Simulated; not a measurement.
# Bands by layer and vacuum level of monolayer Tl4O3, part 2 of 4

Wanted: the bands by layer, the work function or ionisation potential, and valence spectra of monolayer Tl4O3. Spin–orbit coupling is left out of the bands unless a step names it.

DFT, PBEsol, plane-wave PAW, default files, scalar-relativistic.

So far, gap on the k-mesh (eV): step 3 (relaxing the atoms) 1.05.

### Step 4. Bands by layer

The main run: bands along the zone's path, the projected DOS and the planar potential.

Contents of input.yaml:

```yaml
crystal:
  lattice:
    - [7.746714752, 0.0, 0.0]
    - [0.0, 3.5029154, 0.0]
    - [0.0, 0.0, 22.6284215251]
  atoms:
    - { symbol: Tl, position: [0.3574576673, 0.25, 0.6631053298] }
    - { symbol: Tl, position: [0.9007760429, 0.25, 0.655486658] }
    - { symbol: O, position: [0.1342660801, 0.75, 0.6452195082] }
    - { symbol: Tl, position: [0.6292053996, 0.75, 0.5595585967] }
    - { symbol: O, position: [0.3489134024, 0.25, 0.549949553] }
    - { symbol: Tl, position: [0.138341892, 0.75, 0.5480442749] }
    - { symbol: O, position: [0.9446362868, 0.25, 0.544313257] }
    - { symbol: O, position: [0.5844612199, 0.75, 0.455686743] }
    - { symbol: Tl, position: [0.3907556147, 0.25, 0.4519557251] }
    - { symbol: O, position: [0.1801841043, 0.75, 0.450050447] }
    - { symbol: Tl, position: [0.8998921071, 0.25, 0.4404414033] }
    - { symbol: O, position: [0.3948314267, 0.25, 0.3547804918] }
    - { symbol: Tl, position: [0.6283214638, 0.75, 0.344513342] }
    - { symbol: Tl, position: [0.1716398394, 0.75, 0.3368946702] }
kpoints:
  mp_grid: { grid: [4, 8, 1] }
scf:
  occupations: { method: fermi_dirac, width: 0.02 }
  n_extra_bands: 16
hamiltonian:
  xc: pbesol
  pseudopotentials: { kind: paw }
output:
  forces: true
  write_potential: true
  volumetric_format: []
  dos:
    projected: true
    de: 0.05
    e_range: [-30, 12]
    method: { smearing: { sigma: 0.12, scheme: gaussian } }
  eigenstates:
    kpoints:
      - [0.5, 0.0, 0.0]
      - [0.41666667, 0.0, 0.0]
      - [0.33333333, 0.0, 0.0]
      - [0.25, 0.0, 0.0]
      - [0.16666667, 0.0, 0.0]
      - [0.08333333, 0.0, 0.0]
      # [... 28 more points ...]
      - [0.5, 0.08333333, 0.0]
      - [0.5, 0.04166667, 0.0]
    e_range: [-8.0, 6.0]
    unfold:
      supercell_matrix: [[1, 0, 0], [0, 1, 0], [0, 0, 1]]
      layers:
        axis: 3
        edges: [0.160126, 0.442724, 0.442824, 0.557174, 0.557274, 0.839873]
```

The run is started by

```sh
> dft run input.yaml --threads 4 --pin off --max-ram 14336MiB --backend cpu --events-out ev --progress --plain --runs-dir out
```

Numbers of over 12 decimals in the logs are rounded to 6 here.

Log:

```text
[...]
Crystal: 14 atoms, lattice volume = 614.047 Å³
Basis set: ecut = 420 eV, 11989 PW (Γ), exchange–correlation on 108×48×320 points (8 copies of the dense FFT grid, shifted against one another)
Bands: 86, of which v1, the nominal top of the filled ones, is band 70 counted from 1 (69 counted from 0)
Symmetry: 4 space group operations
[...]
k-points: 15 of 32
[...]
SCF iter   1: F=—  HF=-93723.880678 eV  |F-HF|=—  |Δ(HF+E_count)|=         —  Δρ=1.01e-2  dr2=7.60e-1  ethr=1.77e-3  ⟨swp⟩=6.3  Hψ=5081  notcnv=0  defer=59
[...]
SCF iter  10: F=-93723.748499 eV  HF=-93723.748499 eV  |F-HF|=1.35e-8  |Δ(HF+E_count)|=   2.29e-7  Δρ=1.48e-6  dr2=1.31e-8  ethr=7.14e-11  ⟨swp⟩=19.6  Hψ=10601  notcnv=0
SCF 1 converged in 10 iterations: F = -93723.748499 eV  dr2 = 1.31e-8
[...]
SCF converged after 10 iterations
Free energy (F): -93723.748499 eV
[...]
Internal energy: -93723.748499 eV  (E = F + TS)
E sigma→0 (E₀):  -93723.748499 eV
Fermi energy:    1.639455 eV
[...]
--- Forces (eV/Å), atoms counted from 1 ---
  atom   1  Tl    -0.00366678    -0.00000000     0.07769793
  atom   2  Tl     0.02701447     0.00000000     0.09167491
  atom   3  O     -0.01459673     0.00000000     0.02789776
  atom   4  Tl     0.01039827    -0.00000000     0.04003827
  atom   5  O      0.01011088    -0.00000000     0.00762317
  atom   6  Tl     0.00716363    -0.00000000     0.02509234
  atom   7  O     -0.03089306     0.00000000     0.02027198
  atom   8  O      0.03089306    -0.00000000    -0.02027198
  atom   9  Tl    -0.00716363     0.00000000    -0.02509234
  atom  10  O     -0.01011088     0.00000000    -0.00762317
  atom  11  Tl    -0.01039827     0.00000000    -0.04003827
  atom  12  O      0.01459673    -0.00000000    -0.02789776
  atom  13  Tl    -0.02701447    -0.00000000    -0.09167491
  atom  14  Tl     0.00366678     0.00000000    -0.07769793
  max |Σ_I F_I| component: 1.39e-17 eV/Å
--- Band table (eV; the first three rows and the last of 15) ---
  k-point 0: bands = [... 66 lower, 0.2547, 0.6640, 0.6995, 0.9294, 2.1573, 3.1315, 3.5122, 3.5505, ... 12 higher]
  k-point 1: bands = [... 66 lower, 0.2886, 0.6844, 0.7336, 0.8534, 2.5990, 3.4368, 3.7118, 3.8222, ... 12 higher]
  k-point 2: bands = [... 66 lower, 0.2764, 0.5707, 0.6082, 0.7620, 3.3039, 3.9379, 4.0571, 4.1595, ... 12 higher]
  k-point 14: bands = [... 66 lower, 0.2991, 0.2991, 1.1077, 1.1077, 3.1568, 3.1568, 3.5148, 3.5148, ... 12 higher]
```

Wall time 49 s (4 threads of Arm Neoverse V2, shared host); peak memory 2.1 GiB; 3.2 min of CPU time.

This step gave:

* free energy: -93723.7485 eV
* Fermi energy: 1.639 eV
* gap on the k-mesh: 1.050 eV
* zero of energy: valence-band maximum
* share of occupied states in no projected shell: 0.0023 of the occupied states in the window
* ionisation potential, upper face: 4.723 eV
* upper vacuum level less the lowest empty level (Kohn–Sham affinity): 3.673 eV
* ionisation potential, lower face: 4.723 eV

A(k,E), total over k along the path and E. Zero: valence-band maximum.

Values in eV⁻¹, 12 rows by 16 columns, each cell a mean:
```
4.4 3.6 2.7 3.1 4.6 3.4 2.3 4.2 4.9 4.7 4.1 3.6 3.4 4.1 4.8 4.6
3.0 2.2 1.8 1.4 1.7 4.2 4.0 2.0 1.8 2.0 2.3 2.6 3.5 4.0 3.4 3.5
3.6 3.6 3.3 3.3 3.6 3.9 3.7 3.4 3.3 3.0 2.6 3.2 4.8 3.9 3.4 3.4
1.6 2.1 2.7 2.6 2.5 2.1 2.6 2.3 2.0 3.3 4.3 3.8 2.0 1.8 1.6 1.3
1.0 1.1 1.0 1.0 0.6 0.2 0.5 1.3 1.7 0.8 0.3 0.2 0.2 0.2 0.6 1.0
1.1 1.4 2.0 2.2 2.2 1.4 1.2 1.7 1.7 1.9 1.9 1.8 1.8 1.8 1.7 1.3
7.4 7.0 6.2 5.7 5.1 5.7 6.2 5.2 5.1 4.8 4.6 5.0 5.7 6.0 6.6 7.2
4.2 4.3 4.5 4.8 5.5 5.4 4.1 4.0 4.1 4.9 5.4 4.8 3.9 3.7 3.8 4.2
1.3 1.3 1.4 1.4 1.2 1.5 2.5 3.4 3.5 3.2 3.2 3.0 3.2 2.5 1.9 1.4
2.4 2.0 2.0 2.0 1.9 2.6 3.3 3.4 3.3 2.8 2.4 2.5 2.5 2.8 2.5 2.5
2.9 3.3 3.3 3.5 4.3 4.1 3.5 3.2 3.2 3.3 3.4 3.6 3.9 3.7 3.0 2.8
1.7 1.7 1.7 1.5 0.8 0.2 0.2 0.2 0.2 0.2 0.2 0.2 0.2 0.4 1.4 1.7
```
Columns: k along the path (Å⁻¹) from 0 to 2.60 (not evenly spaced); rows upwards: E (eV) from -7.17 to 6.23.

A(k,E), top over k along the path and E. Zero: valence-band maximum.

Values in eV⁻¹, 12 rows by 16 columns, each cell a mean:
```
1.03 1.07 0.81 0.95 1.50 1.00 0.81 1.72 1.95 1.85 1.56 1.41 1.32 1.32 1.22 1.06
1.18 0.59 0.42 0.31 0.54 1.75 1.59 0.78 0.73 0.85 1.00 1.09 1.45 1.59 1.44 1.45
1.42 1.40 1.25 1.28 1.40 1.50 1.43 1.19 1.13 1.04 0.93 1.14 1.79 1.49 1.34 1.33
0.51 0.72 0.86 0.84 0.80 0.62 0.87 0.82 0.70 1.16 1.46 1.30 0.61 0.50 0.45 0.41
0.30 0.34 0.37 0.35 0.21 0.06 0.18 0.47 0.62 0.30 0.12 0.08 0.05 0.06 0.16 0.28
0.36 0.48 0.76 0.88 0.86 0.55 0.44 0.55 0.58 0.77 0.83 0.74 0.54 0.50 0.49 0.39
2.14 2.07 1.86 1.61 1.41 1.72 1.95 1.55 1.49 1.34 1.32 1.52 1.91 1.95 2.00 2.10
1.08 1.05 1.03 1.14 1.40 1.40 1.21 1.41 1.47 1.66 1.75 1.50 1.09 0.99 1.01 1.07
0.44 0.45 0.47 0.45 0.43 0.45 0.69 1.07 1.13 0.95 0.86 0.79 0.83 0.64 0.54 0.47
0.95 0.75 0.67 0.68 0.72 1.05 1.13 0.89 0.81 0.76 0.72 0.86 0.94 1.08 1.00 0.99
0.84 1.07 1.21 1.25 1.45 1.27 1.09 1.08 1.08 1.09 1.12 1.15 1.23 1.16 0.86 0.79
0.64 0.61 0.55 0.51 0.25 0.07 0.06 0.06 0.06 0.06 0.05 0.05 0.05 0.16 0.54 0.64
```
Columns: k along the path (Å⁻¹) from 0 to 2.60 (not evenly spaced); rows upwards: E (eV) from -7.17 to 6.23.

A(k,E), middle over k along the path and E. Zero: valence-band maximum.

Values in eV⁻¹, 12 rows by 16 columns, each cell a mean:
```
0.73 0.51 0.52 0.64 0.75 0.57 0.35 0.72 0.95 1.00 0.94 0.77 0.58 0.54 0.87 0.83
0.32 0.38 0.27 0.20 0.33 0.63 0.72 0.43 0.37 0.34 0.28 0.37 0.55 0.68 0.33 0.32
0.64 0.69 0.70 0.69 0.72 0.89 0.86 0.99 1.02 0.93 0.76 0.89 1.24 0.87 0.70 0.65
0.53 0.66 0.92 0.95 0.90 0.82 0.86 0.67 0.57 1.00 1.34 1.16 0.79 0.79 0.65 0.49
0.39 0.37 0.30 0.29 0.21 0.06 0.16 0.38 0.48 0.21 0.08 0.06 0.06 0.07 0.23 0.39
0.41 0.46 0.48 0.47 0.43 0.28 0.36 0.57 0.56 0.34 0.22 0.35 0.72 0.82 0.74 0.48
3.10 2.81 2.51 2.47 2.26 2.21 2.29 2.05 2.06 2.07 1.95 1.95 1.85 2.05 2.56 3.04
2.08 2.24 2.45 2.48 2.73 2.65 1.71 1.14 1.13 1.58 1.90 1.84 1.68 1.67 1.83 2.03
0.36 0.40 0.48 0.45 0.39 0.57 1.11 1.28 1.25 1.31 1.46 1.45 1.56 1.25 0.78 0.43
0.51 0.53 0.62 0.61 0.49 0.54 1.01 1.61 1.66 1.25 0.97 0.79 0.59 0.63 0.53 0.52
1.25 1.12 0.92 0.96 1.38 1.56 1.29 1.02 1.01 1.08 1.20 1.31 1.43 1.40 1.26 1.25
0.40 0.47 0.55 0.52 0.27 0.09 0.09 0.11 0.12 0.10 0.09 0.08 0.07 0.13 0.35 0.39
```
Columns: k along the path (Å⁻¹) from 0 to 2.60 (not evenly spaced); rows upwards: E (eV) from -7.17 to 6.23.

Peaks of A(k,E) at the labelled points: for each region the eleven nearest the zero at most, each over 6 % of that point's highest, and the highest may be left out; weight and spread sum the levels within three half widths or 0.3 eV, so near peaks share levels. Peaks of the spectral function, the first 40 of 132 rows:

| point | weight on | E (eV) | A (1/eV) | weight near the peak | rms spread of levels (eV) |
| --- | --- | --- | --- | --- | --- |
| X | total | -3.47 | 4.219 | 1 | 0 |
| X | total | -2.55 | 7.242 | 2 | 0.032 |
| X | total | -1.93 | 6.249 | 3 | 0.08 |
| X | total | -1.79 | 9.252 | 3 | 0.08 |
| X | total | -1.39 | 16.02 | 5 | 0.116 |
| X | total | -1.07 | 12.39 | 5 | 0.155 |
| X | total | -0.47 | 7.894 | 2 | 0.023 |
| X | total | 1.53 | 4.181 | 1 | 0 |
| X | total | 2.05 | 4.192 | 1 | 0 |
| X | total | 3.07 | 10.22 | 3 | 0.038 |
| X | total | 3.49 | 4.62 | 1 | 0 |
| X | top | -3.47 | 1.611 | 0.386 | 0 |
| X | top | -2.57 | 1.97 | 0.526 | 0.029 |
| X | top | -1.79 | 2.355 | 0.696 | 0.075 |
| X | top | -1.39 | 6.064 | 1.685 | 0.078 |
| X | top | -1.07 | 2.69 | 1.049 | 0.16 |
| X | top | -0.47 | 2.639 | 0.686 | 0.023 |
| X | top | 1.53 | 1.242 | 0.296 | 0 |
| X | top | 2.05 | 1.16 | 0.273 | 0 |
| X | top | 3.07 | 4.06 | 1.19 | 0.038 |
| X | top | 3.49 | 1.829 | 0.397 | 0 |
| X | top | 4.21 | 2.59 | 1.301 | 0.084 |
| X | middle | -3.47 | 0.994 | 0.228 | 0 |
| X | middle | -2.53 | 3.546 | 0.946 | 0.029 |
| X | middle | -1.95 | 3.437 | 1.604 | 0.083 |
| X | middle | -1.79 | 4.53 | 1.604 | 0.083 |
| X | middle | -1.39 | 3.883 | 1.626 | 0.144 |
| X | middle | -1.07 | 6.988 | 2.894 | 0.14 |
| X | middle | -0.89 | 4.519 | 2.573 | 0.094 |
| X | middle | -0.47 | 2.606 | 0.626 | 0.023 |
| X | middle | 1.53 | 1.69 | 0.406 | 0 |
| X | middle | 2.05 | 1.861 | 0.453 | 0 |
| X | middle | 3.07 | 2.008 | 0.595 | 0.039 |
| Γ | total | -2.63 | 8.231 | 2 | 0 |
| Γ | total | -1.95 | 9.351 | 3 | 0.07 |
| Γ | total | -1.53 | 10.83 | 5 | 0.153 |
| Γ | total | -1.41 | 10.74 | 4 | 0.07 |
| Γ | total | -0.87 | 10.22 | 3 | 0.049 |
| Γ | total | -0.43 | 8.494 | 3 | 0.118 |
| Γ | total | -0.19 | 5.044 | 3 | 0.118 |

The DOS has structure finer than the step of the table below, so its rows give means over 1 eV, whole bins alone (the curve runs from -19.3 to 5.66 eV). Peaks (eV: height): total -16.7: 29.0, -9.8: 109, -1.4: 18.4; Tl 5d -9.8: 108; O 2p -10.1: 2.35, -5.7: 3.97, -2.3: 8.04, -1.4: 14.3; Tl 6s -5.7: 5.03, -5.1: 5.05, -4.7: 4.65, -4.2: 3.28; Tl 6p 3.6: 5.87, 4.8: 4.48, 5.1: 5.80, 5.5: 6.10.

The DOS by E, zero at the valence-band maximum; means over each step; values in states/eV/cell:

| E (eV) | total | Tl 5d | O 2p | Tl 6s | Tl 6p | O 2s |
| --- | --- | --- | --- | --- | --- | --- |
| -18 | 0.329 | 0.00172 | 0.00152 | 0.0424 | 0.0507 | 0.232 |
| -17 | 11.6 | 0.496 | 0.0229 | 0.277 | 1.49 | 9.27 |
| -16 | 0.0863 | 0.00344 | 1.2e-4 | 6.4e-4 | 0.0112 | 0.0707 |
| -15 | 0 | 0 | 0 | 0 | 0 | 0 |
| -14 | 0 | 0 | 0 | 0 | 0 | 0 |
| -13 | 0 | 0 | 0 | 0 | 0 | 0 |
| -12 | 0 | 0 | 0 | 0 | 0 | 0 |
| -11 | 0.742 | 0.707 | 0.0229 | 0.00672 | 0.00492 | 5.0e-4 |
| -10 | 75.2 | 73.4 | 1.09 | 0.186 | 0.317 | 0.193 |
| -9 | 4.02 | 3.68 | 0.0758 | 0.00477 | 0.0225 | 0.233 |
| -8 | 0 | 0 | 0 | 0 | 0 | 0 |
| -7 | 0.0690 | 0.00390 | 0.0119 | 0.0415 | 0.0105 | 0.00119 |
| -6 | 5.34 | 0.269 | 1.69 | 2.65 | 0.542 | 0.190 |
| -5 | 7.68 | 0.266 | 2.37 | 3.69 | 0.948 | 0.372 |
| -4 | 3.30 | 0.0749 | 1.29 | 1.31 | 0.549 | 0.0637 |
| -3 | 6.01 | 0.136 | 4.12 | 0.684 | 1.01 | 0.0311 |
| -2 | 9.61 | 0.237 | 7.42 | 0.470 | 1.35 | 0.0554 |
| -1 | 12.2 | 0.412 | 8.75 | 1.41 | 1.43 | 0.0551 |
| 0 | 3.82 | 0.0891 | 2.18 | 1.02 | 0.487 | 0.0121 |
| 1 | 0.267 | 0.00183 | 0.0607 | 0.0311 | 0.145 | 0.0234 |
| 2 | 3.61 | 0.0249 | 0.877 | 0.472 | 1.91 | 0.238 |
| 3 | 7.14 | 0.0374 | 1.39 | 1.35 | 3.93 | 0.245 |
| 4 | 6.21 | 0.0338 | 0.922 | 0.797 | 4.02 | 0.120 |
| 5 | 7.37 | 0.0211 | 0.650 | 0.515 | 4.54 | 0.113 |

This run's widths, added to any smearing of the DOS itself: Gaussian 0.6 eV, Lorentzian 0.05 eV plus 0.05 an eV of depth. The intensity by binding energy, zero at the valence-band maximum; values in % of the maximum within 13 eV:

| binding energy (eV) | 21.2 eV | 40.8 eV | 1486.7 eV | 5950 eV | 8047.8 eV |
| --- | --- | --- | --- | --- | --- |
| -1 | 0.912 | 0.178 | 0.135 | 0.142 | 0.149 |
| 0 | 21.3 | 1.65 | 0.666 | 0.953 | 1.18 |
| 1 | 83.4 | 6.28 | 1.76 | 2.11 | 2.48 |
| 2 | 69.2 | 5.13 | 1.20 | 1.31 | 1.50 |
| 3 | 39.5 | 3.03 | 0.988 | 1.21 | 1.43 |
| 4 | 17.3 | 1.61 | 1.11 | 1.60 | 1.95 |
| 5 | 26.7 | 2.67 | 2.32 | 3.40 | 4.21 |
| 6 | 17.2 | 2.30 | 2.12 | 2.85 | 3.38 |
| 7 | 1.93 | 1.75 | 1.74 | 1.83 | 1.90 |
| 8 | 0.587 | 3.89 | 3.90 | 3.91 | 3.92 |
| 9 | - | 22.0 | 22.1 | 22.1 | 22.1 |
| 10 | - | 98.8 | 99.0 | 99.0 | 99.0 |
| 11 | - | 16.7 | 17.1 | 17.1 | 17.1 |
| 12 | - | 3.45 | 3.51 | 3.50 | 3.51 |
| 13 | - | 1.51 | 1.56 | 1.54 | 1.54 |
| 14 | - | 0.875 | 0.953 | 0.910 | 0.912 |
| 15 | - | 0.639 | 0.815 | 0.708 | 0.711 |
| 16 | - | 0.852 | 1.62 | 1.13 | 1.14 |
| 17 | - | 1.62 | 3.79 | 2.44 | 2.47 |
| 18 | - | 0.527 | 1.07 | 0.751 | 0.767 |
| 19 | - | 0.251 | 0.394 | 0.309 | 0.312 |

Maxima picked by a test of local sharpness, so broad peaks and shoulders can be missing; peaks within 0.45 eV of a curve's cut are left out. Valence peaks, by row:

| photon energy (eV) | binding energy (eV) | height (% of the maximum within 13 eV) | main shell | its share (%) |
| --- | --- | --- | --- | --- |
| 21.2 | 5.168 | 27.32 | O 2p | 83.19 |
| 21.2 | 1.368 | 100 | O 2p | 95.49 |
| 40.8 | 9.968 | 100 | Tl 5d | 99.46 |
| 40.8 | 1.368 | 7.524 | O 2p | 85.7 |
| 1487 | 9.968 | 100 | Tl 5d | 99.79 |
| 5950 | 9.968 | 100 | Tl 5d | 99.8 |
| 8048 | 9.968 | 100 | Tl 5d | 99.76 |

From the valence-band maximum. Table of planar mean, electrostatic potential by z:

| z (Å) | planar mean, electrostatic potential (eV) |
| --- | --- |
| 0.0 | 4.72 |
| 0.5 | 4.72 |
| 1.0 | 4.72 |
| 1.5 | 4.72 |
| 2.0 | 4.72 |
| 2.5 | 4.72 |
| 3.0 | 4.72 |
| 3.5 | 4.72 |
| 4.0 | 4.72 |
| 4.5 | 4.72 |
| 5.0 | 4.70 |
| 5.5 | 4.64 |
| 6.0 | 4.38 |
| 6.5 | 3.34 |
| 7.0 | -1.24 |
| 7.5 | -7.12 |
| 8.0 | -8.27 |
| 8.5 | -1.87 |
| 9.0 | 1.47 |
| 9.5 | -3.29 |
| 10.0 | -10.2 |
| 10.5 | -8.65 |
| 11.0 | 0.0973 |
| 11.5 | 1.24 |
| 12.0 | -6.53 |
| 12.5 | -10.9 |
| 13.0 | -5.29 |
| 13.5 | 0.865 |
| 14.0 | 0.0245 |
| 14.5 | -7.27 |
| 15.0 | -8.06 |
| 15.5 | -2.98 |
| 16.0 | 2.69 |
| 16.5 | 4.23 |
| 17.0 | 4.60 |
| 17.5 | 4.69 |
| 18.0 | 4.71 |
| 18.5 | 4.72 |
| 19.0 | 4.72 |
| 19.5 | 4.72 |
| 20.0 | 4.72 |
| 20.5 | 4.72 |
| 21.0 | 4.72 |
| 21.5 | 4.72 |
| 22.0 | 4.72 |

Shapes are the site's partial DOS without matrix elements, which overweights lines from ligand s bands. Intensity against emission energy less the core level's binding energy, zero at the valence-band maximum; read off at these points; values in % of the unpolarised maximum:

| emission energy less the core level's binding energy (eV) | O K | O K, E along x | O K, E along y | O K, E along z |
| --- | --- | --- | --- | --- |
| -19.0 | 0.0706 | 0.0684 | 0.0617 | 0.0816 |
| -18.0 | 0.108 | 0.106 | 0.0764 | 0.141 |
| -17.0 | 0.205 | 0.205 | 0.103 | 0.307 |
| -16.0 | 0.141 | 0.137 | 0.108 | 0.177 |
| -15.0 | 0.143 | 0.136 | 0.132 | 0.161 |
| -14.0 | 0.184 | 0.173 | 0.176 | 0.203 |
| -13.0 | 0.270 | 0.251 | 0.260 | 0.298 |
| -12.0 | 0.498 | 0.458 | 0.479 | 0.557 |
| -11.0 | 1.80 | 1.64 | 1.71 | 2.04 |
| -10.0 | 7.68 | 6.75 | 7.51 | 8.79 |
| -9.0 | 1.74 | 1.57 | 1.60 | 2.04 |
| -8.0 | 1.00 | 0.933 | 0.951 | 1.12 |
| -7.0 | 1.97 | 1.93 | 1.71 | 2.26 |
| -6.0 | 14.4 | 11.4 | 14.7 | 17.2 |
| -5.0 | 22.5 | 19.7 | 23.6 | 24.1 |
| -4.0 | 15.3 | 17.2 | 13.0 | 15.6 |
| -3.0 | 35.9 | 38.3 | 34.2 | 35.1 |
| -2.0 | 62.2 | 60.6 | 70.8 | 55.3 |
| -1.4 | 99.2 | 85.6 | 118 | 93.6 |
| -1.0 | 76.1 | 89.6 | 79.0 | 59.8 |
| 0.0 | 17.1 | 20.3 | 14.2 | 16.8 |
| 1.0 | 1.61 | 1.76 | 1.56 | 1.52 |

Shapes are the site's partial DOS without matrix elements, which overweights lines from ligand s bands. Emission peaks, by row:

| line | energy (eV) | height (%) |
| --- | --- | --- |
| O K | -10.17 | 8.226 |
| O K | -5.118 | 22.81 |
| O K | -2.268 | 62.01 |
| O K | -1.418 | 100 |
| O K, E along x | -10.17 | 7.284 |
| O K, E along x | -5.418 | 19.62 |
| O K, E along x | -4.868 | 19.94 |
| O K, E along x | -4.168 | 18.06 |
| O K, E along x | -2.418 | 59.93 |
| O K, E along x | -1.068 | 90.91 |
| O K, E along y | -10.12 | 7.956 |
| O K, E along y | -5.118 | 24.16 |
| O K, E along y | -1.418 | 119.8 |
| O K, E along z | -10.17 | 9.467 |
| O K, E along z | -5.568 | 25.68 |
| O K, E along z | -3.318 | 37.3 |
| O K, E along z | -2.318 | 60.79 |
| O K, E along z | -1.418 | 94.87 |
| O K, E along z | -0.4682 | 53.86 |

Table of broadened DOS, unweighted empty DOS by E, zero at the valence-band maximum; read off at these points:

| E (eV) | broadened DOS, unweighted empty DOS (states/eV/cell) |
| --- | --- |
| -0.94 | 0 |
| -0.64 | 0 |
| -0.34 | 0 |
| -0.04 | 2.6e-5 |
| 0.16 | 3.9e-4 |
| 0.46 | 0.00863 |
| 0.76 | 0.0654 |
| 1.06 | 0.285 |
| 1.36 | 0.995 |
| 1.66 | 2.14 |
| 1.96 | 3.31 |
| 2.16 | 4.19 |
| 2.46 | 5.27 |
| 2.76 | 6.32 |
| 3.06 | 7.56 |
| 3.36 | 8.14 |
| 3.66 | 7.55 |
| 3.96 | 6.05 |
| 4.16 | 5.43 |
| 4.46 | 5.20 |
| 4.76 | 6.02 |
| 5.06 | 7.61 |

The spectra weight each projected shell by its atomic cross section (Dirac–Hartree–Slater) and angular factor, for unpolarised light with the analyser at 60° from the beam. Broadening, on top of any smearing of the DOS itself: a Gaussian of 0.6 eV and a Lorentzian of 0.05 eV plus 0.05 times the binding energy (full widths), Fermi edge at 20 K. Each atom is damped by exp[−depth/(λ cos θ)], θ = 0° from the normal, λ from the universal curve. Curves are cut 10 eV under the photon energy, above any shell that the free atom's threshold puts out of reach, or at the lower edge of the window: 8.8 eV at 21.2 eV, 19.4 eV at 40.8 eV, 19.4 eV at 1486.7 eV, 19.4 eV at 5950 eV and 19.4 eV at 8047.8 eV. Dipole terms alone, which is rough above 3 keV; no background, satellites or final-state effects.

Share of each shell in the spectrum's area (%), by photon energy:

| shell | 21.2 eV | 40.8 eV | 1486.7 eV | 5950 eV | 8047.8 eV |
| --- | --- | --- | --- | --- | --- |
| Tl 6s | 2.9 | 0.1 | 1.8 | 4.1 | 5.6 |
| Tl 6p | 5.0 | 0.2 | 0.6 | 1.2 | 1.5 |
| Tl 5d | 0.0 | 87.9 | 93.2 | 92.8 | 91.2 |
| O 2s | 0.0 | 1.0 | 3.8 | 1.8 | 1.7 |
| O 2p | 92.1 | 10.8 | 0.6 | 0.1 | 0.1 |

(Part 2 of 4 ends here.)

[Logs are printed without paths, hosts, clocks, repeated set-up lines and the standing remarks that a program may print on its own settings, such as how far it seeks lower states.]

[Hosts, paths, dates, database ids (printed as entryN), source tags and the programs' standing remarks are cut or masked in the printed files.]

[Maps of the electrostatic potential energy from the program leave out the sawtooth potential of an applied field or a dipole correction, so their vacuum need not be flat; work functions include it.]
